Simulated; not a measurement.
**KMgH3 (Pm-3m): phonon inputs changed**

Aim: a phonon run on KMgH3 (Pm-3m) at the usual settings, then tests of other inputs against it.

Main program and level: unnamed code; DFT LDA, scalar-relativistic, plane waves, PseudoDojo norm-conserving pseudopotentials.

## Step 1: Set-up

Symmetry: Pm-3m, No. 221, cubic system. Conventional cell: a = 3.914 Å, b = 3.914 Å, c = 3.914 Å, α = 90.00°, β = 90.00°, γ = 90.00°. Nearest to K lie 12 H at 2.77 Å. Mg has 6 H at 1.96 Å nearest. Nearest to H lie 2 Mg at 1.96 Å and 4 K at 2.77 Å and 8 H at 2.77 Å. Farther neighbours are not listed.

## Step 2: Modes at Γ

The cell comes from relaxations at this level that are not shown. The zone centre is the only wavevector solved here; it holds the modes that light can see, as far as symmetry allows. The response to a homogeneous field gives the Born charges and the dielectric tensor, and its change with displacement the Raman tensors.

Contents of input.yaml:

```yaml
crystal:
  lattice:
    - [3.9141978638, 0.0, 0.0]
    - [0.0, 3.9141978638, 0.0]
    - [0.0, 0.0, 3.9141978638]
  atoms:
    - { symbol: K, position: [0.0, 0.0, 0.0] }
    - { symbol: Mg, position: [0.5, 0.5, 0.5] }
    - { symbol: H, position: [0.0, 0.5, 0.5] }
    - { symbol: H, position: [0.5, 0.0, 0.5] }
    - { symbol: H, position: [0.5, 0.5, 0.0] }
kpoints:
  mp_grid: { grid: [8, 8, 8] }
hamiltonian:
  xc: lda
  pseudopotentials: { kind: nc, accuracy: standard }
scf:
  occupations: { method: fixed }
output:
  eigenvalues: true
phonons:
  method: dfpt
  dielectric: true
  rigid_motions: translations
  raman: true
```

Launch:

```bash
$ dft run input.yaml --threads 4 --pin off --max-ram 7168MiB --backend cpu --events-out ev --progress --plain --runs-dir out
```

What it wrote:

```text
Engine: dft, aarch64-unknown-linux-gnu
Pseudopotentials: kind: nc
Pseudopotential: K, nc, valence charge 9, recommended cutoff 979.609905 eV (normal), K.nc.paw (PseudoDojo's, or run here from an input of PseudoDojo's; its table is named by hamiltonian.pseudopotentials.accuracy)
Pseudopotential: Mg, nc, valence charge 10, recommended cutoff 1142.878222 eV (normal), Mg.nc.paw (PseudoDojo's, or run here from an input of PseudoDojo's; its table is named by hamiltonian.pseudopotentials.accuracy)
Pseudopotential: H, nc, valence charge 1, recommended cutoff 1006.821291 eV (normal), H.nc.paw (PseudoDojo's, or run here from an input of PseudoDojo's; its table is named by hamiltonian.pseudopotentials.accuracy)
Functional definition: SPW92
  exchange = slater_x
  correlation = pw_c
Crystal: 5 atoms, lattice volume = 59.969 Å³
Basis set: ecut = 1142.878222 eV, 5257 PW (Γ), exchange–correlation on 90×90×90 points (8 copies of the dense FFT grid, shifted against one another)
Bands: 16, of which v1, the nominal top of the filled ones, is band 11 counted from 1 (10 counted from 0)
Symmetry: 48 space group operations
k-points: 170 of 512 (irreducible under 2 space group operations, time reversal used)
Non-local potential: K, projectors of the file, l = 0: 2, l = 1: 2, l = 2: 2
Non-local potential: Mg, projectors of the file, l = 0: 2, l = 1: 2
Non-local potential: H, projectors of the file, l = 0: 2, l = 1: 1
Initial density: superposition of atomic densities (chi_scale 0.1, normalization cell, long waves kept (reshape's long-wave potential 0.00 eV rms))
Initial wavefunctions: pseudopotential atomic-orbital guess
Functional: x = slater, c = lda
SCF iter   1: F=—  HF=-2476.707386 eV  |F-HF|=—  |Δ(HF+E_count)|=         —  Δρ=6.76e-2  dr2=2.47e0  ethr=3.10e-3  ⟨swp⟩=5.4  Hψ=13701  notcnv=0  defer=426
preconditioner: auto → Resta (q_TF=auto, 2.308 Å⁻¹)  ε∞=2.4  [insulator: Δε(μ)=3.587 eV  Ē_g=13.837 eV  n_scr=18 (ndim 8)  ℏωp=16.6 eV  f_vac=0.000  ε∞_Penn≈2.4]
SCF iter   2: F=—  HF=-2475.923497 eV  |F-HF|=—  |Δ(HF+E_count)|=   7.84e-1  Δρ=2.79e-2  dr2=5.03e-1  ethr=3.10e-3  ⟨swp⟩=2.8  Hψ=5132  notcnv=0  defer=474
SCF iter   3: F=—  HF=-2475.730963 eV  |F-HF|=—  |Δ(HF+E_count)|=   1.93e-1  Δρ=4.12e-3  dr2=3.83e-3  ethr=2.29e-3  ⟨swp⟩=2.3  Hψ=3499  notcnv=0  defer=474
SCF iter   4: F=—  HF=-2475.732880 eV  |F-HF|=—  |Δ(HF+E_count)|=   1.92e-3  Δρ=7.86e-4  dr2=1.29e-4  ethr=1.74e-5  ⟨swp⟩=3.0  Hψ=5141  notcnv=0  defer=509
SCF iter   5: F=—  HF=-2475.732849 eV  |F-HF|=—  |Δ(HF+E_count)|=   3.14e-5  Δρ=9.91e-5  dr2=2.14e-6  ethr=5.88e-7  ⟨swp⟩=2.0  Hψ=4160  notcnv=0  defer=507
SCF iter   6: F=—  HF=-2475.732809 eV  |F-HF|=—  |Δ(HF+E_count)|=   4.02e-5  Δρ=1.85e-5  dr2=1.12e-7  ethr=9.72e-9  ⟨swp⟩=3.4  Hψ=5075  notcnv=0  defer=481
SCF iter   7: F=—  HF=-2475.732809 eV  |F-HF|=—  |Δ(HF+E_count)|=   2.91e-8  Δρ=4.11e-6  dr2=5.57e-9  ethr=5.08e-10  ⟨swp⟩=2.3  Hψ=4428  notcnv=0  defer=481
SCF iter   8: F=—  HF=-2475.732809 eV  |F-HF|=—  |Δ(HF+E_count)|=  3.90e-10  Δρ=6.85e-7  dr2=1.03e-10  ethr=2.53e-11  ⟨swp⟩=2.9  Hψ=4557  notcnv=0  defer=481
SCF iter   9: F=-2475.732809 eV  HF=-2475.732809 eV  |F-HF|=9.09e-13  |Δ(HF+E_count)|=  5.18e-11  Δρ=5.79e-8  dr2=1.19e-12  ethr=1.00e-12  ⟨swp⟩=18.0  Hψ=25279  notcnv=0
SCF 1 converged in 9 iterations: F = -2475.732809 eV  dr2 = 1.19e-12
DFPT response loops at Γ: preconditioner auto → none (the input reference at scf.mixing.eps_inf says where Resta's filter doesn't serve); β = 0.50; Broyden in place of MSR1
── the response to a field inside a basis, on 10×10×10 k-points: an SCF that follows is theirs, and a resumed run solves both again ──
Bands: 12, of which v1, the nominal top of the filled ones, is band 11 counted from 1 (10 counted from 0)
k-points: 35 of 1000
Initial density: handed on by an earlier stage of this run
Initial wavefunctions: pseudopotential atomic-orbital guess (no wavefunctions were taken with the density)
Eigensolver: Dense (35 Hₖ)
SCF iter   1: F=—  HF=-2475.729310 eV  |F-HF|=—  |Δ(HF+E_count)|=         —  Δρ=7.68e-5  dr2=4.69e-7  ethr=1.00e-1
preconditioner: auto → Resta (q_TF=auto, 2.308 Å⁻¹)  ε∞=3.0  [insulator: Δε(μ)=2.645 eV  Ē_g=11.766 eV  n_scr=18 (ndim 8)  ℏωp=16.6 eV  f_vac=0.000  ε∞_Penn≈3.0]
SCF iter   2: F=—  HF=-2475.729310 eV  |F-HF|=—  |Δ(HF+E_count)|=   3.61e-7  Δρ=4.00e-5  dr2=1.42e-7  ethr=2.13e-9
SCF iter   3: F=—  HF=-2475.729311 eV  |F-HF|=—  |Δ(HF+E_count)|=   1.53e-7  Δρ=1.63e-6  dr2=5.87e-10  ethr=6.47e-10
SCF iter   4: F=-2475.729311 eV  HF=-2475.729311 eV  |F-HF|=1.64e-11  |Δ(HF+E_count)|=  3.12e-10  Δρ=3.76e-7  dr2=2.01e-11  ethr=2.67e-12
SCF 1 converged in 4 iterations: F = -2475.729311 eV  dr2 = 2.01e-11
DFPT response loops at Γ: mixed as the last ones told, above
DFPT response loops at Γ: mixed as the last ones told, above
DFPT response loops at Γ: mixed as the last ones told, above
SCF converged after 9 iterations
Free energy (F): -2475.732809 eV
Harris-Foulkes:  -2475.732809 eV  (|F-HF|=9.09e-13)
Internal energy: -2475.732809 eV  (E = F + TS)
E sigma→0 (E₀):  -2475.732809 eV
Fermi energy:    3.629259 eV
--- Per-component energies (eV) ---
  E_band       = -459.339983
  E_kinetic    = 1246.719768
  E_local      = -2409.586880  (includes V_loc(G=0)·N_el)
  E_nonlocal   = -385.523796
  E_hartree    = 781.276479
  E_xc         = -407.936194
  E_vxc        = -473.502032  (∫ρ·V_xc dr)
  E_ewald      = -1300.682185
  E_smearing   = -0.000000  (= −TS)
  E_closure    = 0.000000  (closes the sum)
  Σ components = -2475.732809   (vs F -2475.732809, Δ=0.00e0)
--- Band table (eV; the first three rows and the last of 170) ---
  k-point 0: bands = [... 7 lower, -8.7101, -2.2941, 3.0620, 3.0620, 9.4189, 9.4189, 9.4189, 11.6678, ... 1 higher]
  k-point 1: bands = [... 7 lower, -8.7059, -2.1247, 2.8058, 3.1330, 9.3272, 9.3272, 9.5061, 11.1940, ... 1 higher]
  k-point 2: bands = [... 7 lower, -8.6957, -1.6493, 2.1147, 3.3190, 9.1058, 9.1058, 9.9429, 10.2577, ... 1 higher]
  k-point 169: bands = [... 7 lower, -8.8965, 1.3104, 1.3104, 1.3104, 5.9570, 9.2504, 9.2504, 9.2504, ... 1 higher]
--- Phonons (Γ-DFPT): 4 representative perturbations + reference, on 170 of 512 k-points (Σ response iterations 12) ---
  k mesh reduced under 2 symmetry operations, with k and −k counted as one. Each operation leaves every solved perturbation unchanged. A smaller set is not considered because the run solves the response to a homogeneous field
  ASR residual: 7.488e-5 → 0.000e0 eV/Å²; symmetrization residual: 2.762e-6 eV/Å²
  ASR residual per site (eV/Å²): 4.75e-6 7.49e-5 6.74e-6 6.74e-6 6.74e-6
  Γ frequencies (cm⁻¹): 0.00 0.00 0.00 196.23 196.23 196.23 594.91 594.91 594.91 637.44 637.44 637.44 1270.69 1270.69 1270.69
  ε∞ (high-frequency dielectric tensor):
        3.810220    -0.000000     0.000000
        0.000000     3.810220    -0.000000
       -0.000000     0.000000     3.810220
  ε⁰ (static dielectric tensor: ions relaxed, cell fixed):
        8.997993    -0.000000     0.000000
       -0.000000     8.997993     0.000000
        0.000000     0.000000     8.997993
  ε⁰ − ε∞ (ionic part):
        5.187772    -0.000000     0.000000
       -0.000000     5.187772     0.000000
        0.000000     0.000000     5.187772
  softest optical mode at Γ: 196.23 cm⁻¹; the repairs (sum rule, projections) moved no ω² at Γ by more than (3.60 cm⁻¹)²
  Born effective charges Z* (e; rows j = field, columns β = displacement):
    site 0:
         0.94927   -0.00000   -0.00000
        -0.00000    0.94927    0.00000
         0.00000    0.00000    0.94927
    site 1:
         1.84167    0.00000   -0.00000
        -0.00000    1.84167    0.00000
         0.00000    0.00000    1.84167
    site 2:
        -1.18634   -0.00000   -0.00000
         0.00000   -0.80229    0.00000
         0.00000    0.00000   -0.80229
    site 3:
        -0.80229   -0.00000   -0.00000
         0.00000   -1.18634    0.00000
         0.00000    0.00000   -0.80229
    site 4:
        -0.80229    0.00000    0.00000
        -0.00000   -0.80229    0.00000
         0.00000    0.00000   -1.18634
  Z* charge neutrality: 5.107e-6 e pre-enforcement
  k-mesh period / interband length: 31.3 Å / 1.51 Å = 20.78 at k = (0.0000, 0.0000, -0.5000), direct gap 5.172 eV — 14 or more, which is no proof of convergence
  Raman tensors (in the event stream and the table raman_tensors.tsv): an entry may err by 9.8e-4 Å², one of the second-order susceptibility by 2.4e-19 pm/V (basis, points and sum rule); their sum over the sites missed zero by 1.311e-20 Å² ahead of its enforcement
  optical modes at Γ without the LO–TO term, one row a degenerate level:
      ω (cm⁻¹)  modes    IR ((D/Å)²/amu)  static Raman (Å⁴/amu)  depolarisation
        196.23      3             0.4213                 0.0000               —
        594.91      3           138.4090                 0.0000               —
        637.44      3             0.0000                 0.0000               —
       1270.69      3            57.4542                 0.0000               —
  optical modes at Γ + LO–TO along q̂ = [1.0000, 0.0000, 0.0000]:
      ω (cm⁻¹)  modes    IR ((D/Å)²/amu)  static Raman (Å⁴/amu)  depolarisation
        196.23      2             0.2809                 0.0000               —
        197.58      1             0.0228                 0.0000               —
        594.91      2            92.2727                 0.0000               —
        637.44      3             0.0000                 0.0000               —
        844.89      1            30.1989                 0.0000               —
       1270.69      2            38.3028                 0.0000               —
       1365.62      1            35.2065                 0.0000               —
  optical modes at Γ + LO–TO along q̂ = [0.0000, 1.0000, 0.0000]:
      ω (cm⁻¹)  modes    IR ((D/Å)²/amu)  static Raman (Å⁴/amu)  depolarisation
        196.23      2             0.2809                 0.0000               —
        197.58      1             0.0228                 0.0000               —
        594.91      2            92.2727                 0.0000               —
        637.44      3             0.0000                 0.0000               —
        844.89      1            30.1989                 0.0000               —
       1270.69      2            38.3028                 0.0000               —
       1365.62      1            35.2065                 0.0000               —
  optical modes at Γ + LO–TO along q̂ = [0.0000, 0.0000, 1.0000]:
      ω (cm⁻¹)  modes    IR ((D/Å)²/amu)  static Raman (Å⁴/amu)  depolarisation
        196.23      2             0.2809                 0.0000               —
        197.58      1             0.0228                 0.0000               —
        594.91      2            92.2727                 0.0000               —
        637.44      3             0.0000                 0.0000               —
        844.89      1            30.1989                 0.0000               —
       1270.69      2            38.3028                 0.0000               —
       1365.62      1            35.2065                 0.0000               —
```

The job ended after 7.4 min (4 threads of Arm Neoverse N1, shared host; peak memory 2.3 GiB).

This step gave:

| Item | Value |
| --- | --- |
| gap on the k-mesh | 2.328 eV |
| volume per atom | 11.99 Å³ |
| sum-rule residual before enforcement | 7.49e-5 eV/Å² |
| miss of the charge sum rule | 5.11e-6 e |
| point group | m-3m |
| highest optical mode at the zone centre (no LO-TO term) | 1271 cm⁻¹ |
| lowest optical zone-centre mode | 196.2 cm⁻¹ |
| mean high-frequency dielectric constant | 3.810 |
| largest Born charge (third of the trace) | 1.842 e |
| mean static dielectric constant | 8.998 |
| top of the zone-centre spectrum with the field | 1366 cm⁻¹ |

Without the LO-TO term. Patterns of degenerate modes are one choice out of their space. The modes at Γ (shares of kinetic energy by element, %):

```
mode  frequency (cm⁻¹)  symmetry  K %  Mg %  H %
   1               0.0  acoustic   59    37    5
   2               0.0  acoustic   59    37    5
   3               0.0  acoustic   59    37    5
   4             196.2       T1u   41    57    3
   5             196.2       T1u   41    57    3
   6             196.2       T1u   41    57    3
   7             594.9       T1u    0     5   94
   8             594.9       T1u    0     5   94
   9             594.9       T1u    0     5   94
  10             637.4       T2u    0     0  100
  11             637.4       T2u    0     0  100
  12             637.4       T2u    0     0  100
  13            1270.7       T1u    0     1   99
  14            1270.7       T1u    0     1   99
  15            1270.7       T1u    0     1   99
```

Displacements in mode 5 (196.2 cm⁻¹), the largest set to 1:
```
K1   0.00 -0.67 -0.33
Mg2  0.00  1.00  0.49
H3   0.00  0.55  0.27
H4   0.00  0.71  0.27
H5   0.00  0.55  0.35
```

Displacements in mode 12 (637.4 cm⁻¹), the largest set to 1:
```
K1   0.00  0.00  0.00
Mg2  0.00  0.00  0.00
H3   0.00  0.54 -1.00
H4   0.03  0.00  1.00
H5  -0.03 -0.54  0.00
```

Before it was imposed, the acoustic sum rule was missed by 7.5e-5 eV/Å² and the charge sum rule by 5.1e-6 e. Small misses are needed for a sound result but don't prove that mesh and cutoff are converged. The lowest optical mode is real, 196 cm⁻¹.

(Part 1 of 2 ends here.)

[Logs are printed without paths, hosts, clocks, repeated set-up lines and the standing remarks that a program may print on its own settings, such as how far it seeks lower states.]

[Hosts, paths, dates, database ids (printed as entryN), source tags and the programs' standing remarks are cut or masked in the printed files.]
